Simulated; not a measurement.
## AlN (P6_3mc): Ti_Al, q = +1

Wanted: the geometry of Ti_Al at charge +1 in AlN (P6_3mc), and the states that it brings. We take a cell of 72 host atoms with 1 Al taken out and 1 Ti put in.

Program: an electronic-structure code. Level of theory: plane-wave PAW DFT, r2SCAN; relaxation and single points of a defect supercell at fixed charge in a uniform background. Results are calculated unless marked as measured.

**1. Starting point**

The cell holds 72 atoms: 35 Al, 36 N and 1 Ti. Cell: a = 9.320 Å, b = 9.320 Å, c = 9.956 Å, α = 90.0°, β = 90.0°, γ = 120.0°. It derives from AlN (space group P6_3mc). Nearest the centre at fractional (0.444, 0.556, 0.500): Ti34 at 0.00 Å, N11 at 1.89 Å, N43 at 1.89 Å, N35 at 1.89 Å, N40 at 1.90 Å, Al9 at 3.07 Å, Al13 at 3.07 Å, Al41 at 3.07 Å. The cell carries charge +1.

As a file:

```xyz
72
Lattice="9.3196 0.0000 0.0000 -4.6598 8.0710 0.0000 0.0000 0.0000 9.9565" Properties=species:S:1:pos:R:3 pbc="T T T"
Al    1.5533    0.8968    2.4852
Al    0.0000    1.7936    4.9743
N     1.5533    0.8968    4.3848
N     0.0000    1.7936    1.8957
Al    1.5533    0.8968    7.4634
Al    0.0000    1.7936    9.9525
N     1.5533    0.8968    9.3631
N     0.0000    1.7936    6.8739
Al    0.0000    3.5871    2.4852
Al   -1.5533    4.4839    4.9743
N     0.0000    3.5871    4.3848
N    -1.5533    4.4839    1.8957
Al    0.0000    3.5871    7.4634
Al   -1.5533    4.4839    9.9525
N     0.0000    3.5871    9.3631
N    -1.5533    4.4839    6.8739
Al   -1.5533    6.2774    2.4852
Al   -3.1065    7.1742    4.9743
N    -1.5533    6.2774    4.3848
N    -3.1065    7.1742    1.8957
Al   -1.5533    6.2774    7.4634
Al   -3.1065    7.1742    9.9525
N    -1.5533    6.2774    9.3631
N    -3.1065    7.1742    6.8739
Al    4.6598    0.8968    2.4852
Al    3.1065    1.7936    4.9743
N     4.6598    0.8968    4.3848
N     3.1065    1.7936    1.8957
Al    4.6598    0.8968    7.4634
Al    3.1065    1.7936    9.9525
N     4.6598    0.8968    9.3631
N     3.1065    1.7936    6.8739
Al    3.1065    3.5871    2.4852
Ti    1.5533    4.4839    4.9743
N     3.1065    3.5871    4.3848
N     1.5533    4.4839    1.8957
Al    3.1065    3.5871    7.4634
Al    1.5533    4.4839    9.9525
N     3.1065    3.5871    9.3631
N     1.5533    4.4839    6.8739
Al    1.5533    6.2774    2.4852
Al    0.0000    7.1742    4.9743
N     1.5533    6.2774    4.3848
N     0.0000    7.1742    1.8957
Al    1.5533    6.2774    7.4634
Al    0.0000    7.1742    9.9525
N     1.5533    6.2774    9.3631
N     0.0000    7.1742    6.8739
Al    7.7663    0.8968    2.4852
Al    6.2130    1.7936    4.9743
N     7.7663    0.8968    4.3848
N     6.2130    1.7936    1.8957
Al    7.7663    0.8968    7.4634
Al    6.2130    1.7936    9.9525
N     7.7663    0.8968    9.3631
N     6.2130    1.7936    6.8739
Al    6.2130    3.5871    2.4852
Al    4.6598    4.4839    4.9743
N     6.2130    3.5871    4.3848
N     4.6598    4.4839    1.8957
Al    6.2130    3.5871    7.4634
Al    4.6598    4.4839    9.9525
N     6.2130    3.5871    9.3631
N     4.6598    4.4839    6.8739
Al    4.6598    6.2774    2.4852
Al    3.1065    7.1742    4.9743
N     4.6598    6.2774    4.3848
N     3.1065    7.1742    1.8957
Al    4.6598    6.2774    7.4634
Al    3.1065    7.1742    9.9525
N     4.6598    6.2774    9.3631
N     3.1065    7.1742    6.8739
```

Known beforehand: the electronic dielectric constant, (4.49, 4.49, 4.72), and the static one, (8.15, 8.15, 9.65), computed on the host (DFPT, PBEsol, on the r2SCAN cell), and a cell off the functional's own equilibrium shifts the ionic part.

The cell's shortest repeat is 9.3 Å.

**2. Relaxation, r2SCAN**

Random displacements of about 0.05 Å break the site symmetry at the start, so that the relaxation can reach a distorted minimum if there is one. Forces are taken at one point at (¼, ¼, ¼). The cell holds 1 electron fewer than the neutral one, with a uniform background that keeps it neutral on the whole.

qp1.relax/input.yaml

```yaml
crystal:
  lattice:
    - [9.31956554, 9.0e-08, 0.0]
    - [-4.65978284, 8.07098046, 0.0]
    - [0.0, 0.0, 9.95647772]
  atoms:
    - { symbol: Al, position: [0.22222222, 0.11111111, 0.24960167] }
    - { symbol: Al, position: [0.11111111, 0.22222222, 0.49960167] }
    - { symbol: "N", position: [0.22222222, 0.11111111, 0.44039833] }
    - { symbol: "N", position: [0.11111111, 0.22222222, 0.19039833] }
    - { symbol: Al, position: [0.22222222, 0.11111111, 0.74960167] }
    - { symbol: Al, position: [0.11111111, 0.22222222, 0.99960167] }
    - { symbol: "N", position: [0.22222222, 0.11111111, 0.94039833] }
    - { symbol: "N", position: [0.11111111, 0.22222222, 0.69039833] }
    - { symbol: Al, position: [0.22222222, 0.44444444, 0.24960167] }
    - { symbol: Al, position: [0.11111111, 0.55555556, 0.49960167] }
    - { symbol: "N", position: [0.22222222, 0.44444444, 0.44039833] }
    - { symbol: "N", position: [0.11111111, 0.55555556, 0.19039833] }
    - { symbol: Al, position: [0.22222222, 0.44444444, 0.74960167] }
    - { symbol: Al, position: [0.11111111, 0.55555556, 0.99960167] }
    - { symbol: "N", position: [0.22222222, 0.44444444, 0.94039833] }
    - { symbol: "N", position: [0.11111111, 0.55555556, 0.69039833] }
    - { symbol: Al, position: [0.22222222, 0.77777778, 0.24960167] }
    - { symbol: Al, position: [0.11111111, 0.88888889, 0.49960167] }
    - { symbol: "N", position: [0.22222222, 0.77777778, 0.44039833] }
    - { symbol: "N", position: [0.11111111, 0.88888889, 0.19039833] }
    - { symbol: Al, position: [0.22222222, 0.77777778, 0.74960167] }
    - { symbol: Al, position: [0.11111111, 0.88888889, 0.99960167] }
    - { symbol: "N", position: [0.22222222, 0.77777778, 0.94039833] }
    - { symbol: "N", position: [0.11111111, 0.88888889, 0.69039833] }
    - { symbol: Al, position: [0.55555556, 0.11111111, 0.24960167] }
    - { symbol: Al, position: [0.44444444, 0.22222222, 0.49960167] }
    - { symbol: "N", position: [0.55555556, 0.11111111, 0.44039833] }
    - { symbol: "N", position: [0.44444444, 0.22222222, 0.19039833] }
    - { symbol: Al, position: [0.55555556, 0.11111111, 0.74960167] }
    - { symbol: Al, position: [0.44444444, 0.22222222, 0.99960167] }
    - { symbol: "N", position: [0.55555556, 0.11111111, 0.94039833] }
    - { symbol: "N", position: [0.44444444, 0.22222222, 0.69039833] }
    - { symbol: Al, position: [0.55555556, 0.44444444, 0.24960167] }
    - { symbol: Ti, position: [0.44444444, 0.55555556, 0.49960167] }
    - { symbol: "N", position: [0.55555556, 0.44444444, 0.44039833] }
    - { symbol: "N", position: [0.44444444, 0.55555556, 0.19039833] }
    - { symbol: Al, position: [0.55555556, 0.44444444, 0.74960167] }
    - { symbol: Al, position: [0.44444444, 0.55555556, 0.99960167] }
    - { symbol: "N", position: [0.55555556, 0.44444444, 0.94039833] }
    - { symbol: "N", position: [0.44444444, 0.55555556, 0.69039833] }
    - { symbol: Al, position: [0.55555556, 0.77777778, 0.24960167] }
    - { symbol: Al, position: [0.44444444, 0.88888889, 0.49960167] }
    - { symbol: "N", position: [0.55555556, 0.77777778, 0.44039833] }
    - { symbol: "N", position: [0.44444444, 0.88888889, 0.19039833] }
    - { symbol: Al, position: [0.55555556, 0.77777778, 0.74960167] }
    - { symbol: Al, position: [0.44444444, 0.88888889, 0.99960167] }
    - { symbol: "N", position: [0.55555556, 0.77777778, 0.94039833] }
    - { symbol: "N", position: [0.44444444, 0.88888889, 0.69039833] }
    - { symbol: Al, position: [0.88888889, 0.11111111, 0.24960167] }
    - { symbol: Al, position: [0.77777778, 0.22222222, 0.49960167] }
    - { symbol: "N", position: [0.88888889, 0.11111111, 0.44039833] }
    - { symbol: "N", position: [0.77777778, 0.22222222, 0.19039833] }
    - { symbol: Al, position: [0.88888889, 0.11111111, 0.74960167] }
    - { symbol: Al, position: [0.77777778, 0.22222222, 0.99960167] }
    - { symbol: "N", position: [0.88888889, 0.11111111, 0.94039833] }
    - { symbol: "N", position: [0.77777778, 0.22222222, 0.69039833] }
    - { symbol: Al, position: [0.88888889, 0.44444444, 0.24960167] }
    - { symbol: Al, position: [0.77777778, 0.55555556, 0.49960167] }
    - { symbol: "N", position: [0.88888889, 0.44444444, 0.44039833] }
    - { symbol: "N", position: [0.77777778, 0.55555556, 0.19039833] }
    - { symbol: Al, position: [0.88888889, 0.44444444, 0.74960167] }
    - { symbol: Al, position: [0.77777778, 0.55555556, 0.99960167] }
    - { symbol: "N", position: [0.88888889, 0.44444444, 0.94039833] }
    - { symbol: "N", position: [0.77777778, 0.55555556, 0.69039833] }
    - { symbol: Al, position: [0.88888889, 0.77777778, 0.24960167] }
    - { symbol: Al, position: [0.77777778, 0.88888889, 0.49960167] }
    - { symbol: "N", position: [0.88888889, 0.77777778, 0.44039833] }
    - { symbol: "N", position: [0.77777778, 0.88888889, 0.19039833] }
    - { symbol: Al, position: [0.88888889, 0.77777778, 0.74960167] }
    - { symbol: Al, position: [0.77777778, 0.88888889, 0.99960167] }
    - { symbol: "N", position: [0.88888889, 0.77777778, 0.94039833] }
    - { symbol: "N", position: [0.77777778, 0.88888889, 0.69039833] }
  host:
    repeats: [3, 3, 2]
    atoms:
      - { symbol: Al, position: [0.66666667, 0.33333333, 0.49920333] }
      - { symbol: Al, position: [0.33333333, 0.66666667, 0.99920333] }
      - { symbol: "N", position: [0.66666667, 0.33333333, 0.88079667] }
      - { symbol: "N", position: [0.33333333, 0.66666667, 0.38079667] }
total_charge: 1
basis:
  ecutwfc: 500
  xc_grid: 2
hamiltonian:
  xc: r2scan
  pseudopotentials: { kind: paw, paw: { folder: soft_1 } }
kpoints:
  mp_grid: { grid: [1, 1, 1], shift: [0.25, 0.25, 0.25] }
scf:
  occupations: { method: fixed }
  max_iter: 100
output:
  forces: true
  charged_corrections:
    epsilon: [4.49, 4.49, 4.72]
    static_epsilon: [8.15, 8.15, 9.65]
    defect_position: [0.444444, 0.555556, 0.499602]
relax:
  f_tol: 0.02
  max_steps: 80
  random_displacement: { amplitude: 0.05, seed: 7210 }
checkpoint:
  write: "../qp1.relax.run"
  compress: false
  write_wavefunctions: true
  write_every: 100000
```

The run is started by

```sh
dft run input.yaml --threads 4 --pin off --max-ram 7536MiB --backend cpu --events-out ev --progress --plain --runs-dir out
```

Numbers of over 12 decimals in the logs are rounded to 6 here.

Output:

```text
[... repeated set-up lines and file paths are left out, and long positions are rounded to six places ...]
Engine: dft, aarch64-unknown-linux-gnu
Pseudopotentials: kind: paw
Pseudopotential: Al, paw, valence charge 3, recommended cutoff 500 eV (meta_gga), soft_1/Al.paw
Pseudopotential: N, paw, valence charge 5, recommended cutoff 500 eV (meta_gga), soft_1/N.paw
Pseudopotential: Ti, paw, valence charge 12, recommended cutoff 500 eV (meta_gga), soft_1/Ti.paw
Functional definition: r2SCAN
  parameter k0 = 0.174
  parameter k1 = 0.065
  parameter a1 = 4.9479
  exchange = r2scan_x(k0 = k0, k1 = k1, a1 = a1)
  correlation = r2scan_c
Crystal: 72 atoms, lattice volume = 748.907 Å³
Basis set: ecut = 500 eV, 18913 PW (Γ), exchange–correlation on 144×144×150 points (8 copies of the dense FFT grid, shifted against one another)
Bands: 220, of which v1, the nominal top of the filled ones, is band 148 counted from 1 (147 counted from 0)
Symmetry: 1 space group operations
k-points: 1
Non-local potential: Al, projectors of the file, l = 0: 2, l = 1: 2, l = 2: 1
Non-local potential: N, projectors of the file, l = 0: 2, l = 1: 2, l = 2: 1
Non-local potential: Ti, projectors of the file, l = 0: 3, l = 1: 2, l = 2: 3, l = 3: 1
PAW form: soft (Blöchl's): semilocal exchange-correlation on the pseudo side does not see the compensation charge
PAW frozen core: Al, regenerated for the run's functional (the file was generated under x = pbe(κ = 0.804, μ = 0.219515), c = pbe(β = 0.066725))
PAW frozen core: N, regenerated for the run's functional (the file was generated under x = pbe(κ = 0.804, μ = 0.219515), c = pbe(β = 0.066725))
PAW frozen core: Ti, regenerated for the run's functional (the file was generated under x = pbe(κ = 0.804, μ = 0.219515), c = pbe(β = 0.066725))
PAW one-centre angular grid: Al, 302 points (default); XC on 160 Gauss nodes
PAW one-centre angular grid: N, 302 points (default); XC on 160 Gauss nodes
PAW one-centre angular grid: Ti, 590 points (default); XC on 160 Gauss nodes
Initial density: superposition of atomic densities (chi_scale 0.1, normalization cell, long waves kept (reshape's long-wave potential 0.23 eV rms))
Initial wavefunctions: pseudopotential atomic-orbital guess
Functional: x = r2scan, c = r2scan; τ floored in thin density (d = 2e-4 eV/Å³)
SCF iter   1: F=—  HF=-35436.554352 eV  |F-HF|=—  |Δ(HF+E_count)|=         —  Δρ=1.36e-1  dr2=1.73e2  dr2_τ=1.95e1  ethr=3.10e-3  ⟨swp⟩=5.0  Hψ=746  notcnv=0  defer=70
preconditioner: auto → Resta (q_TF=auto, 2.337 Å⁻¹)  ε∞=3.4  [insulator: Δε(μ)=2.664 eV  Ē_g=14.798 eV  n_scr=162 (ndim 8)  ℏωp=23.0 eV  f_vac=0.000  ε∞_Penn≈3.4]
SCF iter   2: F=—  HF=-35393.289635 eV  |F-HF|=—  |Δ(HF+E_count)|=    4.33e1  Δρ=4.74e-2  dr2=1.28e1  dr2_τ=3.74e0  ethr=3.10e-3  ⟨swp⟩=4.0  Hψ=527  notcnv=0  defer=70
SCF iter   3: F=—  HF=-35396.999810 eV  |F-HF|=—  |Δ(HF+E_count)|=    3.71e0  Δρ=2.44e-2  dr2=3.13e0  dr2_τ=1.83e-1  ethr=3.10e-3  ⟨swp⟩=4.0  Hψ=306  notcnv=0  defer=70
SCF iter   4: F=—  HF=-35397.743340 eV  |F-HF|=—  |Δ(HF+E_count)|=   7.44e-1  Δρ=1.68e-2  dr2=3.12e0  dr2_τ=1.84e-1  ethr=1.06e-3  ⟨swp⟩=3.0  Hψ=383  notcnv=0  defer=70
SCF iter   5: F=—  HF=-35397.296614 eV  |F-HF|=—  |Δ(HF+E_count)|=   4.47e-1  Δρ=2.66e-3  dr2=5.93e-2  dr2_τ=7.50e-3  ethr=1.05e-3  ⟨swp⟩=3.0  Hψ=308  notcnv=0  defer=70
SCF iter   6: F=—  HF=-35397.291126 eV  |F-HF|=—  |Δ(HF+E_count)|=   5.49e-3  Δρ=7.56e-4  dr2=3.18e-3  dr2_τ=2.97e-4  ethr=2.00e-5  ⟨swp⟩=3.0  Hψ=304  notcnv=0  defer=70
SCF iter   7: F=—  HF=-35397.291811 eV  |F-HF|=—  |Δ(HF+E_count)|=   6.84e-4  Δρ=2.38e-4  dr2=5.33e-4  dr2_τ=3.86e-5  ethr=1.07e-6  ⟨swp⟩=2.0  Hψ=368  notcnv=0  defer=70
SCF iter   8: F=—  HF=-35397.291764 eV  |F-HF|=—  |Δ(HF+E_count)|=   4.67e-5  Δρ=6.76e-5  dr2=4.40e-5  dr2_τ=3.30e-6  ethr=1.80e-7  ⟨swp⟩=2.0  Hψ=301  notcnv=0  defer=70
SCF iter   9: F=-35397.291755 eV  HF=-35397.291758 eV  |F-HF|=2.29e-6  |Δ(HF+E_count)|=   6.04e-6  Δρ=2.01e-5  dr2=3.40e-6  dr2_τ=2.95e-7  ethr=3.38e-9  ⟨swp⟩=4.0  Hψ=538  notcnv=0
SCF 1 converged in 9 iterations: F = -35397.291755 eV  dr2 = 3.40e-6
  greatest PAW one-centre occupation: 1.000 electrons in one spin orbital (limit 2), on the Ti atom at site 33 (counted from 0), in its partial waves of l = 0
relax step   1: F+E_penalty+E_count = -35397.29175543 eV  Δ(F+E_penalty+E_count) = +0.000e0 eV  max|allowed force component| = 2.321e0 eV/Å  Δτ_max = 0.0000 Å  (9 SCF iters, dr2 threshold 1.00e-5 eV, accepted)
[... the SCF cycles and remarks between the steps are left out from here to the last step ...]
relax step   2: F+E_penalty+E_count = -35398.87643208 eV  Δ(F+E_penalty+E_count) = -1.585e0 eV  max|allowed force component| = 9.752e-1 eV/Å  Δτ_max = 0.0742 Å  (6 SCF iters, dr2 threshold 1.00e-4 eV, accepted)
relax step   3: F+E_penalty+E_count = -35399.40088481 eV  Δ(F+E_penalty+E_count) = -5.245e-1 eV  max|allowed force component| = 1.348e-1 eV/Å  Δτ_max = 0.0422 Å  (6 SCF iters, dr2 threshold 5.94e-5 eV, accepted)
relax step   4: F+E_penalty+E_count = -35399.40281169 eV  Δ(F+E_penalty+E_count) = -1.927e-3 eV  max|allowed force component| = 3.552e-2 eV/Å  Δτ_max = 0.0057 Å  (5 SCF iters, dr2 threshold 1.14e-6 eV, accepted)
SCF iter   1: F=—  HF=-35399.403465 eV  |F-HF|=—  |Δ(HF+E_count)|=         —  Δρ=8.66e-5  dr2=6.52e-5  dr2_τ=1.85e-4  ethr=3.27e-7  ⟨swp⟩=4.0  Hψ=416  notcnv=0  defer=70
SCF iter   2: F=—  HF=-35399.402950 eV  |F-HF|=—  |Δ(HF+E_count)|=   5.15e-4  Δρ=4.80e-5  dr2=1.68e-5  dr2_τ=6.93e-7  ethr=2.20e-8  ⟨swp⟩=2.0  Hψ=310  notcnv=0  defer=67
SCF iter   3: F=—  HF=-35399.402949 eV  |F-HF|=—  |Δ(HF+E_count)|=   1.51e-6  Δρ=3.28e-5  dr2=1.10e-5  dr2_τ=9.21e-7  ethr=5.69e-9  ⟨swp⟩=2.0  Hψ=301  notcnv=0  defer=67
SCF iter   4: F=—  HF=-35399.402947 eV  |F-HF|=—  |Δ(HF+E_count)|=   1.64e-6  Δρ=7.12e-6  dr2=3.00e-7  dr2_τ=3.76e-8  ethr=3.71e-9  ⟨swp⟩=2.0  Hψ=279  notcnv=0  defer=67
SCF iter   5: F=-35399.402947 eV  HF=-35399.402947 eV  |F-HF|=1.11e-9  |Δ(HF+E_count)|=   6.11e-8  Δρ=3.09e-6  dr2=5.35e-8  dr2_τ=6.81e-9  ethr=3.38e-11  ⟨swp⟩=3.0  Hψ=520  notcnv=0
SCF 5 converged in 5 iterations: F = -35399.402947 eV  dr2 = 5.35e-8
relax step   5: F+E_penalty+E_count = -35399.40294733 eV  Δ(F+E_penalty+E_count) = -1.356e-4 eV  max|allowed force component| = 1.447e-2 eV/Å  Δτ_max = 0.0012 Å  (5 SCF iters, accepted)
NSCF: frozen V_eff on 1 k-points
the band table was solved once a step of the walk had ended and its energy, with any forces and stress, was formed, with the checks that follow a solve (1235 applications of the Hamiltonian). They found nothing against the state; [...]
iter 1 solved again at ethr=1.81e-11 eV; its pass at ethr=3.10e-3 eV (dr2=5.35e-8 eV) is discarded
SCF iter   1: F=—  HF=-35399.402947 eV  |F-HF|=—  |Δ(HF+E_count)|=         —  Δρ=3.09e-6  dr2=5.34e-8  dr2_τ=6.80e-9  ethr=1.81e-11  ⟨swp⟩=1.0  Hψ=610  notcnv=0
SCF iter   2: F=-35399.402947 eV  HF=-35399.402947 eV  |F-HF|=5.56e-9  |Δ(HF+E_count)|=   7.71e-9  Δρ=1.66e-6  dr2=1.55e-8  dr2_τ=1.06e-9  ethr=1.80e-11  ⟨swp⟩=3.0  Hψ=516  notcnv=0
SCF 6 converged in 2 iterations: F = -35399.402947 eV  dr2 = 1.55e-8
NSCF: frozen V_eff on 1 k-points
the band table was solved once a step of the walk had ended and its energy, with any forces and stress, was formed, with the checks that follow a solve (788 applications of the Hamiltonian). They found nothing against the state; [...]
SCF converged after 2 iterations
Free energy (F): -35399.402947 eV
Harris-Foulkes:  -35399.402947 eV  (|F-HF|=5.56e-9)
Internal energy: -35399.402947 eV  (E = F + TS)
E sigma→0 (E₀):  -35399.402947 eV
Fermi energy:    6.816818 eV
--- Per-component energies (eV) ---
  E_band       = 194.420277
  E_kinetic    = 5922.374152
  E_local      = -9123.926563  (includes V_loc(G=0)·N_el)
  E_nonlocal   = 1617.148450
  E_hartree    = 3482.618634
  E_xc         = -3535.336968
  E_vxc        = -4361.760394  (∫ρ·V_xc dr)
  E_paw        = -22352.985922  (= ΣΔE_a)
  E_vpaw       = -1059.516341  (= ΣTr[D̂ρ^β])
  E_aug_tail   = 0.000453  (compensation charges beyond the density's cutoff)
  E_vtau       = 234.864322  (kinetic-family band-sum trace: ∫τ·v_τ [+ j·A + Jᵃ·Aᵃ] dr)
  E_ewald      = -11405.873612
  E_core_change = -3.421573  (= ΣΔE_core)
  E_smearing   = -0.000000  (= −TS)
  E_closure    = -0.000000  (closes the sum)
  E_deformation_potential = 17.429463  (in the stress; not in F)
  Σ components = -35399.402947   (vs F -35399.402947, Δ=0.00e0)
--- Forces (eV/Å), atoms counted from 1 ---
  atom   1  Al     0.00042009     0.00041908    -0.00178986
  atom   2  Al    -0.00056441     0.00097699    -0.00018464
  [... 6 atoms left out ...]
  atom   9  Al     0.00020392     0.00100307     0.00580607
  [... 1 atom left out ...]
  atom  11  N     -0.00296128    -0.00050946    -0.00401874
  [... 1 atom left out ...]
  atom  13  Al    -0.00422762    -0.00118576     0.00013839
  [... 20 atoms left out ...]
  atom  34  Ti     0.00533541    -0.00111034     0.01107464
  atom  35  N     -0.00546007     0.00411119     0.00107595
  [... 1 atom left out ...]
  atom  37  Al     0.00175458    -0.00150095     0.00266149
  [... 2 atoms left out ...]
  atom  40  N      0.00044621     0.00098815    -0.01508798
  atom  41  Al    -0.00014269    -0.00062928     0.00275353
  [... 1 atom left out ...]
  atom  43  N      0.00074056     0.00125493    -0.00256741
  [... 1 atom left out ...]
  atom  45  Al     0.00037999     0.00373689     0.00024304
  [... 27 atoms left out ...]
  max |Σ_I F_I| component: 3.70e-2 eV/Å
--- Charged-cell corrections in eV (Makov–Payne, q = +1.000 e, ε = [8.150, 8.150, 9.650]) ---
  F (periodic)     = -35399.402947  (uncorrected; the corrections below are reported, never added to it)
  E_corr1          = +0.262777  (monopole, q²α_M/2ε̄L, of the cell on which ε is isotropic)
  F Makov-Payne    = -35399.140170  (F + E_corr1; no measured alignment; for a localised charge, not one spread in a band: unchecked)
  no potential alignment in this run, which stands beside a crystal: run the host's input off dft write-host-input, and read the two finished runs by dft place-levels (neither reads a slab, a wire or a sheet, whose cell leaves a vacuum)
--- Band table (eV) ---
  k-point 0: bands = ["-51.1794", "-26.4735", "-26.4694", "-26.4622", [... 212 left out ...] "17.8703", "17.8823", "17.9080", "17.9377"]
--- Relaxed structure (5 steps of the walk, 5 accepted, 0 SCFs on fresh bases) ---
  F+E_penalty+E_count = -35399.40294733 eV   max|allowed force component| = 1.447e-2 eV/Å
  atoms:
    - { symbol: Al, position: [0.221578, 0.110691, 0.249701] }
    - { symbol: Al, position: [0.107914, 0.218324, 0.500844] }
    [... 6 atoms left out ...]
    - { symbol: Al, position: [0.219748, 0.443455, 0.246116] }
    [... 1 atom left out ...]
    - { symbol: N, position: [0.217566, 0.442818, 0.439549] }
    [... 1 atom left out ...]
    - { symbol: Al, position: [0.218222, 0.442574, 0.751852] }
    [... 20 atoms left out ...]
    - { symbol: Ti, position: [0.444200, 0.555244, 0.496625] }
    - { symbol: N, position: [0.557225, 0.442177, 0.439564] }
    [... 1 atom left out ...]
    - { symbol: Al, position: [0.556947, 0.442518, 0.751929] }
    [... 2 atoms left out ...]
    - { symbol: N, position: [0.444280, 0.555263, 0.690326] }
    - { symbol: Al, position: [0.555999, 0.779724, 0.246158] }
    [... 1 atom left out ...]
    - { symbol: N, position: [0.556640, 0.781923, 0.439594] }
    [... 1 atom left out ...]
    - { symbol: Al, position: [0.556916, 0.781280, 0.751851] }
    [... 27 atoms left out ...]
```

Run time: 79 s. Hardware: 4 threads of Arm Neoverse V1, shared host; peak memory 1.7 GiB.

[end of part 1 of 2]

[Logs are printed without paths, hosts, clocks, repeated set-up lines and the standing remarks that a program may print on its own settings, such as how far it seeks lower states.]

[Hosts, paths, dates, database ids (printed as entryN), source tags and the programs' standing remarks are cut or masked in the printed files.]

[A defect's name tells the site on which it was built; relaxed atoms can leave that site.]

[For some hosts the program warned that the k-mesh of the response run may be too coarse for force constants and the static dielectric constant; such warnings are not shown here.]
